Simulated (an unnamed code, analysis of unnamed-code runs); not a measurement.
# An added electron started on Y in YPO4 (I4_1/amd), part 2 of 2

Question: does an added electron stay on the Y atom where it is started in YPO4 (I4_1/amd), and if so, how high is the barrier for a hop to another Y site nearby? Model: a cell of 96 host atoms.

unnamed code; plane-wave PAW DFT, PBEsol+U; relaxation of all atoms of a supercell at fixed charge in a uniform background; PAW set soft_1.

So far. Step 2 (The cell without the carrier): The largest displacement from an ideal site is 0.009 Å.

### 3. The electron on the first site

The nearest neighbour or neighbours of the site start displaced and the site's starting moment is changed by the carrier's spin, since a carrier doesn't trap itself in the undistorted lattice.

Input file A.relax/input.yaml:

```yaml
crystal:
  lattice:
    - [-6.89181453, 6.89181453, 6.00137829]
    - [6.89181453, -6.89181453, 6.00137829]
    - [6.89181453, 6.89181453, -6.00137829]
  atoms:
    - { symbol: "Y", position: [-0.00011, -0.000165, 0.000113] }
    - { symbol: "Y", position: [0.3749, 0.124796, 0.250068] }
    - { symbol: P, position: [0.124885, 0.374829, 0.250097] }
    - { symbol: P, position: [0.249895, 0.249828, 0.000106] }
    - { symbol: O, position: [0.08246, 0.169946, 0.412576] }
    - { symbol: O, position: [0.044949, 0.382482, 0.337592] }
    - { symbol: O, position: [0.045025, 0.207394, 0.162617] }
    - { symbol: O, position: [0.257534, 0.169906, 0.087615] }
    - { symbol: O, position: [0.319005, 0.22589, 0.406987] }
    - { symbol: O, position: [0.278727, 0.451763, 0.327077] }
    - { symbol: O, position: [0.11725, 0.454677, 0.162514] }
    - { symbol: O, position: [0.329827, 0.417262, 0.087664] }
    - { symbol: "Y", position: [-0.000113, -0.000197, 0.500071] }
    - { symbol: "Y", position: [0.374892, 0.124827, 0.750096] }
    - { symbol: P, position: [0.124895, 0.374806, 0.750074] }
    - { symbol: P, position: [0.249891, 0.249796, 0.50007] }
    - { symbol: O, position: [0.082462, 0.169969, 0.912614] }
    - { symbol: O, position: [0.044958, 0.38244, 0.83757] }
    - { symbol: O, position: [0.045041, 0.207371, 0.662586] }
    - { symbol: O, position: [0.25752, 0.16986, 0.587568] }
    - { symbol: O, position: [0.329755, 0.242183, 0.912535] }
    - { symbol: O, position: [0.292328, 0.454747, 0.837644] }
    - { symbol: O, position: [0.117249, 0.454652, 0.66249] }
    - { symbol: O, position: [0.319087, 0.411995, 0.593157] }
    - { symbol: "Y", position: [-0.000111, 0.499801, 7.2e-05] }
    - { symbol: "Y", position: [0.374892, 0.624826, 0.250098] }
    - { symbol: P, position: [0.124889, 0.874808, 0.250069] }
    - { symbol: P, position: [0.249892, 0.749796, 6.8e-05] }
    - { symbol: O, position: [0.082452, 0.669982, 0.412606] }
    - { symbol: O, position: [0.044953, 0.882445, 0.337565] }
    - { symbol: O, position: [0.045008, 0.707373, 0.162556] }
    - { symbol: O, position: [0.257525, 0.669863, 0.087567] }
    - { symbol: O, position: [0.329738, 0.742182, 0.412521] }
    - { symbol: O, position: [0.29232, 0.95472, 0.337632] }
    - { symbol: O, position: [0.117266, 0.954681, 0.162509] }
    - { symbol: O, position: [0.329825, 0.91723, 0.087633] }
    - { symbol: "Y", position: [-0.000117, 0.499838, 0.500104] }
    - { symbol: "Y", position: [0.374888, 0.624793, 0.750057] }
    - { symbol: P, position: [0.124889, 0.874838, 0.750103] }
    - { symbol: P, position: [0.249884, 0.749829, 0.500097] }
    - { symbol: O, position: [0.082458, 0.669934, 0.912572] }
    - { symbol: O, position: [0.044962, 0.882475, 0.837607] }
    - { symbol: O, position: [0.045025, 0.707404, 0.662609] }
    - { symbol: O, position: [0.257511, 0.669886, 0.587589] }
    - { symbol: O, position: [0.32975, 0.742157, 0.912494] }
    - { symbol: O, position: [0.292321, 0.954763, 0.837664] }
    - { symbol: O, position: [0.117251, 0.9547, 0.662535] }
    - { symbol: O, position: [0.329835, 0.917263, 0.587674] }
    - { symbol: "Y", position: [0.499887, -0.00021, 5.6e-05] }
    - { symbol: "Y", position: [0.874891, 0.12484, 0.250108] }
    - { symbol: P, position: [0.624891, 0.374799, 0.250064] }
    - { symbol: P, position: [0.749886, 0.249792, 6.1e-05] }
    - { symbol: O, position: [0.582464, 0.169953, 0.412591] }
    - { symbol: O, position: [0.54797, 0.37484, 0.326984] }
    - { symbol: O, position: [0.545028, 0.207369, 0.162554] }
    - { symbol: O, position: [0.757527, 0.169844, 0.087544] }
    - { symbol: O, position: [0.829763, 0.242202, 0.412543] }
    - { symbol: O, position: [0.792324, 0.454729, 0.337627] }
    - { symbol: O, position: [0.61725, 0.454675, 0.162508] }
    - { symbol: O, position: [0.829813, 0.417221, 0.08764] }
    - { symbol: "Y", position: [0.499893, -0.000179, 0.500093] }
    - { symbol: "Y", position: [0.874902, 0.1248, 0.750075] }
    - { symbol: P, position: [0.624892, 0.374829, 0.750097] }
    - { symbol: P, position: [0.749895, 0.249829, 0.500109] }
    - { symbol: O, position: [0.582453, 0.169923, 0.91256] }
    - { symbol: O, position: [0.544957, 0.382455, 0.837597] }
    - { symbol: O, position: [0.545035, 0.207401, 0.662588] }
    - { symbol: O, position: [0.757533, 0.16989, 0.587601] }
    - { symbol: O, position: [0.829746, 0.242169, 0.912485] }
    - { symbol: O, position: [0.792326, 0.454767, 0.83767] }
    - { symbol: O, position: [0.624849, 0.451708, 0.673136] }
    - { symbol: O, position: [0.829813, 0.41726, 0.587673] }
    - { symbol: "Y", position: [0.499886, 0.499826, 9.7e-05] }
    - { symbol: "Y", position: [0.874889, 0.624804, 0.250066] }
    - { symbol: P, position: [0.62489, 0.874826, 0.250095] }
    - { symbol: P, position: [0.749886, 0.749831, 0.000101] }
    - { symbol: O, position: [0.587695, 0.680669, 0.407047] }
    - { symbol: O, position: [0.544948, 0.882451, 0.337591] }
    - { symbol: O, position: [0.545027, 0.707396, 0.16259] }
    - { symbol: O, position: [0.757519, 0.669899, 0.087603] }
    - { symbol: O, position: [0.82977, 0.742171, 0.412511] }
    - { symbol: O, position: [0.79232, 0.95476, 0.337672] }
    - { symbol: O, position: [0.61725, 0.954697, 0.162535] }
    - { symbol: O, position: [0.829807, 0.91726, 0.08767] }
    - { symbol: "Y", position: [0.499892, 0.499792, 0.500067], spin: 1.0 }
    - { symbol: "Y", position: [0.874894, 0.62484, 0.750114] }
    - { symbol: P, position: [0.624889, 0.87479, 0.750058] }
    - { symbol: P, position: [0.749893, 0.749796, 0.50007] }
    - { symbol: O, position: [0.582454, 0.669956, 0.912585] }
    - { symbol: O, position: [0.54495, 0.882425, 0.837553] }
    - { symbol: O, position: [0.548016, 0.720949, 0.673145] }
    - { symbol: O, position: [0.773789, 0.680617, 0.59309] }
    - { symbol: O, position: [0.829765, 0.742201, 0.912547] }
    - { symbol: O, position: [0.79232, 0.954719, 0.837633] }
    - { symbol: O, position: [0.617262, 0.954659, 0.662492] }
    - { symbol: O, position: [0.829817, 0.917227, 0.587634] }
total_charge: -1
basis:
  ecutwfc: 420
  xc_grid: 2
hamiltonian:
  xc: pbesol
  hubbard:
    sites: [{ species: "Y", l: d, u_eff: 5.0 }]
    projectors: ortho-atomic
  pseudopotentials: { kind: paw, paw: { folder: soft_1 }, xc_functional: pbe }
kpoints:
  mp_grid: { grid: [1, 1, 1] }
magnetization:
  spin_polarized: true
  initial_magnetization: 1
  spin_locking: { lock_magnetization: hard }
scf:
  occupations: { method: fermi_dirac, width: 0.01 }
  max_iter: 120
  lower_state_search: "off"
output:
  forces: true
relax:
  f_tol: 0.015
  max_steps: 70
  escape_saddle: false
checkpoint:
  write: "../A.relax.run"
  compress: false
  write_wavefunctions: true
  write_every: 100000
```

Launch:

```bash
> dft run input.yaml --threads 4 --pin off --max-ram 18841MiB --backend cpu --events-out ev --progress --plain --runs-dir out
```

Numbers of over 12 decimals in the logs are rounded to 6 here.

Log:

```text
[...]
Crystal: 96 atoms, lattice volume = 1140.192 Å³
Basis set: ecut = 420 eV, 22273 PW (Γ), exchange–correlation on 160×160×160 points (8 copies of the dense FFT grid, shifted against one another)
Bands: 417, of which v1, the nominal top of the filled ones, is band 321 counted from 1 (320 counted from 0)
Symmetry: 1 space group operations
[...]
k-points: 1
[...]
Starting moments: Σ|m| = 1 μB on 1 of 96 sites
[...]
SCF iter   1: F=—  HF=-108557.481199 eV  |F-HF|=—  |Δ(HF+E_count)|=         —  Δρ=4.64e-2 (↑4.64e-2 ↓4.64e-2)  dr2=1.10e2  dr2_m=2.30e-1  M=1.000 μB ∫|m|=1.264 μB  β_m=0.30  ethr=3.10e-3  ⟨swp⟩=6.0  Hψ=3663  notcnv=0  defer=26
[...]
spin=Collinear: Resta preconditioning applied to the charge; magnetization (m = ρ↑ − ρ↓) channel mixes plain (no charge-response kernel on spin).
SCF iter   2: F=—  HF=-108538.323660 eV  |F-HF|=—  |Δ(HF+E_count)|=    1.92e1  Δρ=2.70e-2 (↑2.69e-2 ↓2.70e-2)  dr2=3.88e1  dr2_m=1.24e-1  M=1.000 μB ∫|m|=1.123 μB  β_m=0.49  ethr=3.10e-3  ⟨swp⟩=3.0  Hψ=1470  notcnv=0  defer=178
[...]
SCF iter  10: F=-108529.516378 eV  HF=-108529.516378 eV  |F-HF|=3.09e-7  |Δ(HF+E_count)|=   8.39e-7  Δρ=2.58e-6 (↑2.58e-6 ↓2.56e-6)  dr2=3.00e-7  dr2_m=1.42e-9  M=1.000 μB ∫|m|=1.070 μB  ethr=8.78e-10  ⟨swp⟩=4.0  Hψ=2128  notcnv=0
SCF 1 converged in 10 iterations: F = -108529.516378 eV  dr2 = 3.00e-7
[...]
relax step   1: F+E_penalty+E_count = -108529.51637781 eV  Δ(F+E_penalty+E_count) = +0.000e0 eV  max|allowed force component| = 6.915e0 eV/Å  Δτ_max = 0.0000 Å  (10 SCF iters, dr2 threshold 5.63e-6 eV, accepted)
[...]
relax step   2: F+E_penalty+E_count = -108531.11048247 eV  Δ(F+E_penalty+E_count) = -1.594e0 eV  max|allowed force component| = 3.110e0 eV/Å  Δτ_max = 0.0518 Å  (6 SCF iters, dr2 threshold 1.00e-4 eV, accepted)
relax step   3: F+E_penalty+E_count = -108530.38531349 eV  Δ(F+E_penalty+E_count) = +7.252e-1 eV  max|allowed force component| = 2.294e0 eV/Å  Δτ_max = 0.2000 Å  (12 SCF iters, dr2 threshold 1.00e-4 eV, rejected (line search))
relax step   4: F+E_penalty+E_count = -108531.64152126 eV  Δ(F+E_penalty+E_count) = -5.310e-1 eV  max|allowed force component| = 8.495e-1 eV/Å  Δτ_max = 0.1000 Å  (10 SCF iters, accepted)
relax step   5: F+E_penalty+E_count = -108531.75846386 eV  Δ(F+E_penalty+E_count) = -1.169e-1 eV  max|allowed force component| = 3.184e-2 eV/Å  Δτ_max = 0.0424 Å  (5 SCF iters, dr2 threshold 5.39e-5 eV, accepted)
relax step   6: F+E_penalty+E_count = -108531.75846834 eV  Δ(F+E_penalty+E_count) = -4.481e-6 eV  max|allowed force component| = 3.149e-2 eV/Å  Δτ_max = 0.0000 Å  (4 SCF iters, accepted)
SCF iter   1: F=—  HF=-108531.757120 eV  |F-HF|=—  |Δ(HF+E_count)|=         —  Δρ=1.26e-4 (↑1.25e-4 ↓1.26e-4)  dr2=4.80e-4  dr2_m=8.72e-8  M=1.000 μB ∫|m|=1.052 μB  β_m=0.30  ethr=1.29e-6  ⟨swp⟩=5.5  Hψ=2059  notcnv=0  defer=184
[...]
SCF iter   6: F=-108531.759336 eV  HF=-108531.759336 eV  |F-HF|=1.05e-8  |Δ(HF+E_count)|=   4.27e-8  Δρ=1.08e-6 (↑1.08e-6 ↓1.07e-6)  dr2=3.89e-8  dr2_m=4.69e-12  M=1.000 μB ∫|m|=1.052 μB  ethr=1.56e-11  ⟨swp⟩=5.0  Hψ=2365  notcnv=0
SCF 7 converged in 6 iterations: F = -108531.759336 eV  dr2 = 3.89e-8
relax step   7: F+E_penalty+E_count = -108531.75933552 eV  Δ(F+E_penalty+E_count) = -8.672e-4 eV  max|allowed force component| = 4.425e-3 eV/Å  Δτ_max = 0.0050 Å  (6 SCF iters, accepted)
NSCF: frozen V_eff on 1 k-points
[...]
SCF converged after 6 iterations
Stability checked in part: among states of this total moment the steps that led to this state did not find it unstable. No probe was made; neither looks for a lower state of another moment (fixed_total_moment; see scf.lower_state_search)
Magnetization: 1.0000 μB (321.0000 up, 320.0000 down)
Absolute magnetization: 1.0488 μB (∫|ρ↑−ρ↓|, with the PAW one-centre terms)
[...]
Per-site moments (μB) at R_I (Å): [(0.00229514, 0.949994), (0.00229614, 0.950022), (0.00221858, 0.636534), [... 93 left out ...]
Free energy (F): -108531.759336 eV
[...]
Internal energy: -108531.759336 eV  (E = F + TS)
E sigma→0 (E₀):  -108531.759336 eV
Fermi energy:    12.989441 (↑ 13.436670, ↓ 9.995393) eV
[...]
--- Forces (eV/Å), atoms counted from 1 ---
  atom   1  Y     -0.00136199    -0.00018621     0.00107760
  atom   2  Y      0.00005582     0.00012201     0.00099494
  [... 51 atoms left out ...]
  atom  54  O     -0.00194126     0.00025219    -0.00125917
  [... 8 atoms left out ...]
  atom  63  P     -0.00075228    -0.00021814    -0.00001722
  [... 7 atoms left out ...]
  atom  71  O      0.00006125     0.00101047     0.00054282
  atom  72  O     -0.00195010     0.00069717    -0.00032915
  [... 12 atoms left out ...]
  atom  85  Y      0.00029051    -0.00018760     0.00442503
  atom  86  Y     -0.00016612    -0.00066384     0.00175318
  [... 1 atom left out ...]
  atom  88  P      0.00001549    -0.00017651    -0.00117222
  [... 2 atoms left out ...]
  atom  91  O      0.00145463    -0.00023836    -0.00111340
  atom  92  O      0.00034507    -0.00211035    -0.00240786
  atom  93  O      0.00159125    -0.00002769     0.00000699
  [... 3 atoms left out ...]
  max |Σ_I F_I| component: 6.96e-6 eV/Å
--- Band table (eV) ---
[...]
Occupation matrices written to <dir>
--- Relaxed structure (7 steps of the walk, 6 accepted, 0 SCFs on fresh bases) ---
  F+E_penalty+E_count = -108531.75933552 eV   max|allowed force component| = 4.425e-3 eV/Å
  atoms:
    - { symbol: Y, position: [-0.000119, -0.000186, 8.45175839323056e-5] }
    - { symbol: Y, position: [0.374889, 0.124818, 0.250088] }
    [... 51 atoms left out ...]
    - { symbol: O, position: [0.544742, 0.382222, 0.337626] }
    [... 8 atoms left out ...]
    - { symbol: P, position: [0.624892, 0.374802, 0.750087] }
    [... 7 atoms left out ...]
    - { symbol: O, position: [0.617511, 0.454955, 0.662556] }
    - { symbol: O, position: [0.830046, 0.417501, 0.587606] }
    [... 12 atoms left out ...]
    - { symbol: Y, position: [0.499873, 0.499799, 0.500088] }
    - { symbol: Y, position: [0.874883, 0.624803, 0.750077] }
    [... 1 atom left out ...]
    - { symbol: P, position: [0.749902, 0.749834, 0.500091] }
    [... 2 atoms left out ...]
    - { symbol: O, position: [0.544756, 0.707136, 0.662558] }
    - { symbol: O, position: [0.757290, 0.669673, 0.587613] }
    - { symbol: O, position: [0.830061, 0.742439, 0.912553] }
    [... 3 atoms left out ...]
```

It took 3.7 min on 4 threads of Arm Neoverse V1, shared host; peak memory 2.9 GiB.

Relaxation path:

| step | energy less that of the first step (eV) | largest force component (eV/Å) |
| --- | --- | --- |
| 1 | 0.0000 | 6.9154 |
| 2 | -1.5941 | 3.1100 |
| 3 | -0.8689 | 2.2937 |
| 4 | -2.1251 | 0.8495 |
| 5 | -2.2421 | 0.0318 |
| 6 | -2.2421 | 0.0315 |
| 7 | -2.2430 | 0.0044 |

Relaxation step 3 was tried and not accepted.

The atoms that moved most (Å):

| atom | dx | dy | dz | length |
| --- | --- | --- | --- | --- |
| O9 | 0.076 | 0.000 | 0.132 | 0.152 |
| O92 | 0.001 | -0.076 | -0.132 | 0.152 |
| O24 | -0.076 | -0.001 | 0.132 | 0.152 |
| O77 | 0.000 | 0.076 | -0.132 | 0.152 |
| O54 | 0.146 | 0.000 | -0.039 | 0.152 |
| O10 | -0.001 | 0.146 | 0.039 | 0.151 |
| O71 | 0.000 | -0.146 | 0.039 | 0.151 |
| O91 | -0.146 | 0.000 | -0.039 | 0.151 |

The moves above count from the input, in which the site's nearest neighbours were already displaced; the distances below compare with the cell without the carrier.

Distances from Y85 without and with the electron:

| atom | without (Å) | with (Å) |
| --- | --- | --- |
| O54 | 2.30 | 2.30 |
| O91 | 2.30 | 2.30 |
| O71 | 2.30 | 2.30 |
| O10 | 2.30 | 2.30 |
| O24 | 2.37 | 2.37 |
| O9 | 2.37 | 2.37 |
| O92 | 2.37 | 2.37 |
| O77 | 2.37 | 2.37 |

The largest changes of the moments are 0.00 μB on O36, 0.00 μB on O45 and 0.00 μB on O41. The carrier did not stay on the chosen site.

### 4. Outcome

```yaml
carrier_trapped_on_the_chosen_site: no
size_of_the_moment_change_on_that_site: 0.00 μB
```

In words: With PBEsol+U (5 eV) (Y d 5.0 eV) the electron does not stay on the chosen Y atom: it is spread over more than 30 atoms in effect, so no hop between such sites was computed. The search for lower electronic states was switched off. Another U, a hybrid or another start may give another answer. Limits: sampling at the zone centre alone can move energies of charged and open-shell states by tenths of an eV or more in cells of this size; gap and trapping depend on the U chosen (Y d 5.0 eV).

[Logs are printed without paths, hosts, clocks, repeated set-up lines and the standing remarks that a program may print on its own settings, such as how far it seeks lower states.]

[Hosts, paths, dates, database ids (printed as entryN), source tags and the programs' standing remarks are cut or masked in the printed files.]
